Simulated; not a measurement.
# C (Fd-3m): Ga_C, q = +1, part 2 of 2

Aim: the structure, spin and electronic states of Ga_C in C (Fd-3m) with charge +1. The model is a cell of 128 host atoms with 1 C taken out and 1 Ga put in.

Plane-wave PAW DFT, PBEsol and HSE06; relaxation and single points of a defect supercell at fixed charge in a uniform background.

So far. Step 2 (Relaxation, PBEsol): After 80 cycles the residual stands at 0.0013, against 0.0031 at cycle 41 and a least value of 6.4e-4. The cap of 80 cycles in the input ended the loop.

In doubt: a hybrid run on one k-point (steps 4, 5), which bears on gaps, levels and energies.

### 4. Relaxing the atoms, HSE06

Level of this step: plane-wave PAW DFT, HSE06; relaxation of all atoms of a supercell at fixed charge in a uniform background; PAW set soft_1.

A change of functional changes the forces, most of all where a carrier localises, so the structure is relaxed again under HSE06.

qp1.hrelax/input.yaml reads:

```yaml
crystal:
  checkpoint: "../qp1.relax_smeared.run"
  host: checkpoint
total_charge: 1
basis:
  ecutwfc: 420
  xc_grid: 2
hamiltonian:
  xc: hse06
  pseudopotentials: { kind: paw, paw: { folder: soft_1 } }
kpoints:
  mp_grid: { grid: [1, 1, 1], shift: [0.25, 0.25, 0.25] }
scf:
  occupations: { method: fermi_dirac, width: 0.01 }
  max_iter: 80
output:
  forces: true
  charged_corrections:
    epsilon: 5.87
    static_epsilon: 5.87
    defect_position: [0.5, 0.5, 0.5]
relax:
  f_tol: 0.03
  max_steps: 40
  escape_saddle: false
checkpoint:
  read: "../qp1.relax_smeared.run"
  write: "../qp1.hrelax.run"
  compress: false
  write_wavefunctions: true
  write_every: 100000
```

The run is started by

```sh
$ dft run input.yaml --threads 8 --pin off --max-ram 18841MiB --backend cpu --events-out ev --progress --plain --runs-dir out
```

Numbers of over 12 decimals in the logs are rounded to 6 here.

The log of the run:

```text
[...]
Warning: kpoints.mp_grid.shift: disabling space-group detection — at a shift other than 0 and half a step a hybrid functional's run that is held to the crystal's symmetry can end above its lowest state, and by default nothing tells of it, so the full k-mesh [...]
Warning: checkpoint.read: hamiltonian.xc differs: saved pbesol, current hse06; the SCF iterates under this deck's functional from the saved state
crystal.checkpoint: the structure is that of <dir>, a `relax` run, at its step 13: its result, under pbesol at a charge of 1 e; 128 atoms read, 0 with a starting moment; this deck's functional is hse06; crystal.structure_sha256 for this input is
exact exchange: scf.exx.singularity resolves to wigner_seitz, which cuts the screened interaction at the faces of the exchange supercell's Wigner-Seitz cell, so that each pair interacts once, at the shortest of its separations (the periodic images that this [...]
[...]
Crystal: 128 atoms, lattice volume = 718.100 Å³
Basis set: ecut = 420 eV, 14163 PW (Γ), exchange–correlation on 144×144×144 points (8 copies of the dense FFT grid, shifted against one another)
Bands: 388, of which v1, the nominal top of the filled ones, is band 260 counted from 1 (259 counted from 0)
Symmetry: 1 space group operations
k-points: 1
[...]
SCF iter   7: F=-35636.145242 eV  HF=-35636.145242 eV  |F-HF|=1.29e-9  |Δ(HF+E_count)|=   1.09e-7  Δρ=1.04e-6  dr2=6.33e-9  ethr=4.38e-11  ⟨swp⟩=5.0  Hψ=852  notcnv=0  defer=5
SCF 1 converged in 7 iterations: F = -35636.145242 eV  dr2 = 6.33e-9
[...]
Exchange kernel: α = 0.2500, screened, ω = 0.2079 Å⁻¹, Wigner–Seitz truncation, v(0) = 860.9599 eV·Å³, q-mesh 1×1×1, nearest image of the exchange supercell L = 10.05 Å, pair-density grid 40×40×40, without the augmentation charges, whose exchange is taken in [...]
Frozen-core exchange: fock
[...]
SCF iter  10: F=-35646.072104 eV  HF=-35646.072108 eV  |F-HF|=3.58e-6  |Δ(HF+E_count)|=   1.64e-4  Δρ=4.96e-5  dr2=4.79e-5  ethr=1.83e-9  ⟨swp⟩=5.0  Hψ=1056  notcnv=0
SCF 2 stopped early in 10 iterations: F = -35646.072104 eV  dr2 = 4.79e-5
  Residual-converged pass: ⟨swp⟩=3.0  Hψ=682  notcnv=0  max |occ|·‖R‖ = 6.0e-6 eV (tolerance 6.7e-6 eV)  dr2=4.79e-5  dr2_onsite=6.77e-7  max |Δocc| = 9.7e-20
hybrid outer 1: dexx = +1.483e-1 eV, tail = 1.94e-4 eV
SCF iter   1: F=—  HF=-35646.069808 eV  |F-HF|=—  |Δ(HF+E_count)|=         —  Δρ=8.49e-5  dr2=8.27e-5  ethr=1.86e-7  ⟨swp⟩=11.0  Hψ=1079  notcnv=0
[...]
SCF iter   6: F=-35646.069808 eV  HF=-35646.069808 eV  |F-HF|=5.73e-8  |Δ(HF+E_count)|=   1.35e-8  Δρ=2.69e-6  dr2=8.65e-8  ethr=5.09e-11  ⟨swp⟩=6.0  Hψ=735  notcnv=0  defer=3
SCF 3 converged in 6 iterations: F = -35646.069808 eV  dr2 = 8.65e-8
[...]
hybrid outer 2: dexx = +2.174e-5 eV, tail = 2.45e-7 eV, Δε = 2.07e-3 eV (about 1.01e-4 eV left of the loop's levels), ΔF = 1.98e-2 eV/Å (tail 2.85e-3)
WARN: the filled states extend beyond the cell (their overlap across the Brillouin zone is 0.202, against 0 in a metal and nearly 1 for localised states). With one k-point a hybrid's gap, moments and forces can then be wrong. [...]
relax step   1: F+E_penalty+E_count = -35646.06980842 eV  Δ(F+E_penalty+E_count) = +0.000e0 eV  max|allowed force component| = 4.091e-1 eV/Å  Δτ_max = 0.0000 Å  (23 SCF iters, accepted)
[...]
relax step   2: F+E_penalty+E_count = -35646.07899403 eV  Δ(F+E_penalty+E_count) = -9.186e-3 eV  max|allowed force component| = 2.292e-1 eV/Å  Δτ_max = 0.0079 Å  (10 SCF iters, dr2 threshold 1.05e-5 eV, accepted)
relax step   3: F+E_penalty+E_count = -35646.08561602 eV  Δ(F+E_penalty+E_count) = -6.622e-3 eV  max|allowed force component| = 1.057e-1 eV/Å  Δτ_max = 0.0102 Å  (13 SCF iters, dr2 threshold 3.28e-6 eV, accepted)
relax step   4: F+E_penalty+E_count = -35646.08627262 eV  Δ(F+E_penalty+E_count) = -6.566e-4 eV  max|allowed force component| = 3.866e-2 eV/Å  Δτ_max = 0.0037 Å  (14 SCF iters, dr2 threshold 2.38e-6 eV, accepted)
[...]
relax step   5: F+E_penalty+E_count = -35646.08657127 eV  Δ(F+E_penalty+E_count) = -2.987e-4 eV  max|allowed force component| = 1.492e-2 eV/Å  Δτ_max = 0.0024 Å  (14 SCF iters, accepted)
hybrid SCF converged: 2 outer / 14 inner (+0 warm-up), last move |dexx| = 2.21e-7 eV, tail = 2.20e-7 eV
Stability not checked: this state was not tested for a lower state beside it, because the functional holds exact exchange (a hybrid, or Hartree-Fock), whose exchange loop this test does not read (fock_operator; see scf.lower_state_search)
Free energy (F): -35646.086571 eV
[...]
Internal energy: -35646.086571 eV  (E = F + TS)
E sigma→0 (E₀):  -35646.086571 eV
Fermi energy:    13.659689 eV
[...]
--- Forces (eV/Å), atoms counted from 1 ---
  atom   1  C      0.00127080    -0.00066659     0.00121282
  atom   2  C      0.00064036    -0.00211273     0.00082100
  [... 51 atoms left out ...]
  atom  54  C     -0.00253476     0.00173317    -0.00471308
  [... 6 atoms left out ...]
  atom  61  C      0.00211546    -0.00324788     0.00161702
  [... 15 atoms left out ...]
  atom  77  C      0.00212888     0.00427438     0.00103980
  atom  78  C      0.01025893    -0.00852045     0.01491991
  atom  79  C     -0.00334904     0.00185669    -0.00309107
  [... 4 atoms left out ...]
  atom  84  C     -0.00986033     0.00219162    -0.00024997
  atom  85  Ga     0.00023223    -0.01083644    -0.00376932
  atom  86  C     -0.00374747     0.01463385    -0.00110834
  [... 4 atoms left out ...]
  atom  91  C      0.00578706    -0.00096266    -0.00072722
  [... 17 atoms left out ...]
  atom 109  C     -0.00386870     0.00350011    -0.00625138
  [... 19 atoms left out ...]
  max |Σ_I F_I| component: 6.91e-4 eV/Å
--- Charged-cell corrections in eV (Makov–Payne, q = +1.000 e, ε = 5.870) ---
[...]
E_corr1          = +0.395605  (monopole, q²α_M/2εL)
[...]
--- Band table (eV) ---
[...]
guard bands above this table: 36 of the run's 388 bands. The solve was not asked for them (output.publish_guard_bands: true or output.eigenvalues: true publishes all)
--- Relaxed structure (5 steps of the walk, 5 accepted, 0 SCFs on fresh bases) ---
  F+E_penalty+E_count = -35646.08657127 eV   max|allowed force component| = 1.492e-2 eV/Å
  atoms:
    - { symbol: C, position: [9.423401507203208e-5, -0.000156, 1.4989301369631556e-5] }
    - { symbol: C, position: [0.062680, 0.062143, 0.062605] }
    [... 51 atoms left out ...]
    - { symbol: C, position: [0.282197, 0.567745, 0.575511] }
    [... 6 atoms left out ...]
    - { symbol: C, position: [0.246484, 0.752876, 0.500788] }
    [... 15 atoms left out ...]
    - { symbol: C, position: [0.499991, 0.247359, 0.499917] }
    - { symbol: C, position: [0.573043, 0.277745, 0.573050] }
    - { symbol: C, position: [0.499010, 0.250476, 0.750852] }
    [... 4 atoms left out ...]
    - { symbol: C, position: [0.575542, 0.567797, 0.282139] }
    - { symbol: Ga, position: [0.498199, 0.507216, 0.498050] }
    - { symbol: C, position: [0.573323, 0.571142, 0.573264] }
    [... 4 atoms left out ...]
    - { symbol: C, position: [0.500909, 0.752920, 0.246293] }
    [... 17 atoms left out ...]
    - { symbol: C, position: [0.750888, 0.250549, 0.498920] }
    [... 19 atoms left out ...]
```

The job ended after 11 min (8 threads of Arm Neoverse V2, shared host; peak memory 3.3 GiB; 88 min of CPU time).

The steps of the relaxation:

```tsv
step	energy less that of the first step (eV)	largest force component (eV/Å)
1	0.0000	0.4091
2	-0.0092	0.2292
3	-0.0158	0.1057
4	-0.0165	0.0387
5	-0.0168	0.0149
```

The atoms that moved most (Å):

```tsv
atom	dx	dy	dz	length
Ga85	0.011	-0.010	0.010	0.018
C78	-0.007	0.012	-0.007	0.016
C77	0.006	-0.004	0.006	0.009
C79	0.005	-0.005	0.006	0.009
C109	0.006	-0.004	0.005	0.009
C86	-0.002	0.007	-0.002	0.008
C84	-0.005	0.001	-0.003	0.006
C54	-0.004	0.001	-0.005	0.006
```

The largest force component ends at 0.0149 eV/Å, within the tolerance of 0.03 eV/Å. The energy fell by 0.02 eV.

Neighbours of Ga85 at the end:

```tsv
atom	distance (Å)
C86	1.760
C84	1.775
C54	1.776
C78	1.883
C61	2.500
C91	2.501
C93	2.517
C109	2.560
C79	2.561
C117	2.562
C87	2.563
C83	2.573
C53	2.573
C115	2.576
C55	2.577
C77	2.594
```

### 5. Levels and charges at this geometry

This run also reports how far each state near the gap is spread.

qp1.hybq/input.yaml reads:

```yaml
crystal:
  checkpoint: "../qp1.hrelax.run"
  host: checkpoint
total_charge: 1
basis:
  ecutwfc: 420
  xc_grid: 2
hamiltonian:
  xc: hse06
  pseudopotentials: { kind: paw, paw: { folder: soft_1 } }
kpoints:
  mp_grid: { grid: [1, 1, 1], shift: [0.25, 0.25, 0.25] }
scf:
  occupations: { method: fermi_dirac, width: 0.01 }
  max_iter: 80
output:
  forces: true
  charged_corrections:
    epsilon: 5.87
    static_epsilon: 5.87
    defect_position: [0.5, 0.5, 0.5]
  eigenvalues: true
  eigenstates: { localisation: true }
  populations: true
checkpoint:
  read: "../qp1.hrelax.run"
  write: "../qp1.hybq.run"
  compress: false
  write_wavefunctions: false
  write_every: 100000
```

The log of the run:

```text
[...]
Crystal: 128 atoms, lattice volume = 718.100 Å³
Basis set: ecut = 420 eV, 14163 PW (Γ), exchange–correlation on 144×144×144 points (8 copies of the dense FFT grid, shifted against one another)
Bands: 388, of which v1, the nominal top of the filled ones, is band 260 counted from 1 (259 counted from 0)
Symmetry: 1 space group operations
k-points: 1
[...]
Stability of the state it starts from, as read at its close in the unpolarized treatment: not read, because the functional holds exact exchange (a hybrid, or Hartree-Fock), whose exchange loop this test does not read (fock_operator)
[...]
Frozen-core exchange: fock
[...]
SCF iter   3: F=-35646.086571 eV  HF=-35646.086571 eV  |F-HF|=4.46e-9  |Δ(HF+E_count)|=   4.03e-8  Δρ=1.14e-6  dr2=1.32e-8  ethr=3.73e-12 (applied; sched 1.22e-12)  ⟨swp⟩=2.0  Hψ=1342  notcnv=0
SCF 1 converged in 3 iterations: F = -35646.086571 eV  dr2 = 1.32e-8
[...]
atom  85  Ga     0.00070219    -0.01152606    -0.00334713
  atom  86  C     -0.00383183     0.01475175    -0.00115127
  [... 4 atoms left out ...]
  atom  91  C      0.00575985    -0.00099620    -0.00071913
  [... 17 atoms left out ...]
  atom 109  C     -0.00383642     0.00348594    -0.00633853
  [... 19 atoms left out ...]
  max |Σ_I F_I| component: 3.65e-6 eV/Å
--- Charged-cell corrections in eV (Makov–Payne, q = +1.000 e, ε = 5.870) ---
[...]
E_corr1          = +0.395605  (monopole, q²α_M/2εL)
[...]
--- Band table (eV) ---
[...]
--- Löwdin populations: 128 sites ---
  site symbol       q [e]
     0      C      3.9806
     1      C      3.9789
  [... 51 atoms left out ...]
    53      C      4.2404
  [... 6 atoms left out ...]
    60      C      3.9637
  [... 15 atoms left out ...]
    76      C      3.9706
    77      C      4.0460
    78      C      3.9664
  [... 4 atoms left out ...]
    83      C      4.2422
    84     Ga     12.1970
    85      C      4.2891
  [... 4 atoms left out ...]
    90      C      3.9637
  [... 17 atoms left out ...]
   108      C      3.9664
  [... 19 atoms left out ...]
  spilling = 0.003515 (of n_electrons = 520.000000)
[key lines of the parts left out:]
Free energy (F): -35646.086571 eV
Fermi energy:    13.659681 eV
```

Wall time 2 min (8 threads); peak memory 3.2 GiB.

From eigenstates.tsv, first k-point; energies on the run's zero. The participation number counts the atoms that a state is spread over, of 128; bands count from 0.

```tsv
spin	band	energy (eV)	occupation	participation	largest share on	share
both	254	11.703	2.00	105.4	C10	0.02
both	255	12.029	2.00	92.3	C86	0.04
both	256	12.423	2.00	68.7	C84	0.06
both	257	12.527	2.00	80.2	C78	0.06
both	258	12.980	2.00	13.7	C86	0.22
both	259	13.308	2.00	22.4	C84	0.12
both	260	14.011	0.00	17.8	C78	0.19
both	261	18.923	0.00	106.6	C77	0.02
both	262	18.942	0.00	117.7	C103	0.01
both	263	18.974	0.00	112.9	C128	0.02
both	264	19.000	0.00	118.0	C109	0.01
```

Under HSE06 at one point at (¼, ¼, ¼), the highest filled state is spread over 22 of 128 atoms, and the lowest empty one, 0.70 eV above it, is spread over 18 of 128 atoms.

Valence electrons by atom (Löwdin), nearest atoms first, with the excess over far atoms of the same element, which can also hold differences between inequivalent host sites (the log counts sites from 0):

```tsv
atom	distance from the centre (Å)	electrons	excess
Ga85	0.06	12.197	-
C86	1.79	4.289	0.310
C54	1.79	4.240	0.261
C84	1.79	4.242	0.263
C78	1.82	4.046	0.067
C109	2.51	3.966	-0.013
C79	2.51	3.966	-0.013
C77	2.54	3.971	-0.009
```

From the caveats of place-levels on the HSE06 run of this state at one point at (¼, ¼, ¼), each cut to its opening words:

- charge +1: how wide its charge is, is not read beside other atoms or cores, and a band state would take no correction
- charge +1: flagged: gap may close across zone

### 6. What came out

| Property | Result |
| --- | --- |
| charge | +1 |
| total moment | none, the run has no spin polarisation |
| energy gained in the first finished relaxation of this state as set up | 15.57 eV, from the randomly displaced start |
| largest displacement from the ideal sites (HSE06) | 0.28 Å, counted against the far atoms |
| neighbours of Ga85 (HSE06) | C 1.76, C 1.77, C 1.78, C 1.88, C 2.50, C 2.50, C 2.52, C 2.56 Å |
| correction by place-levels, image charge and alignment (HSE06) | 0.45 eV |
| move of Ga85 off its site | 0.06 Å |
| highest filled state at the first k-point | spread over 22 of 128 atoms |
| lowest empty state at the first k-point | 0.70 eV above it, spread over 18 of 128 atoms |

In words: At charge +1 the cell relaxes by 15.57 eV from its start (a figure that depends in part on that start) in its first finished relaxation; after the last one (HSE06) atoms stand up to 0.28 Å from the ideal sites; at the first k-point the highest filled state is spread over 22 of 128 atoms and the lowest empty one lies 0.70 eV above it. place-levels (HSE06) holds charge +1 at 0 μB, and puts (+1/0) at 0.18 eV above the valence top, with a gap of 5.29 eV. The energy fell by 15.574 eV from the randomly displaced start; against the sites as typed, C78 ends farthest off, by 0.27 Å. Under HSE06, first to last step the energy falls by 0.017 eV; the largest move, 0.018 Å, is that of Ga85. Fixed occupations did not converge here, and a width of 0.01 eV did. Filled and empty levels lie under 1 eV apart, and no spin-polarised run was made, so a triplet could lie lower. Keep in mind: one k-point off the zone centre stands for the whole zone.

[Logs are printed without paths, hosts, clocks, repeated set-up lines and the standing remarks that a program may print on its own settings, such as how far it seeks lower states.]

[Hosts, paths, dates, database ids (printed as entryN), source tags and the programs' standing remarks are cut or masked in the printed files.]

[A defect's name tells the site on which it was built; relaxed atoms can leave that site.]

[For some hosts the program warned that the k-mesh of the response run may be too coarse for force constants and the static dielectric constant; such warnings are not shown here.]
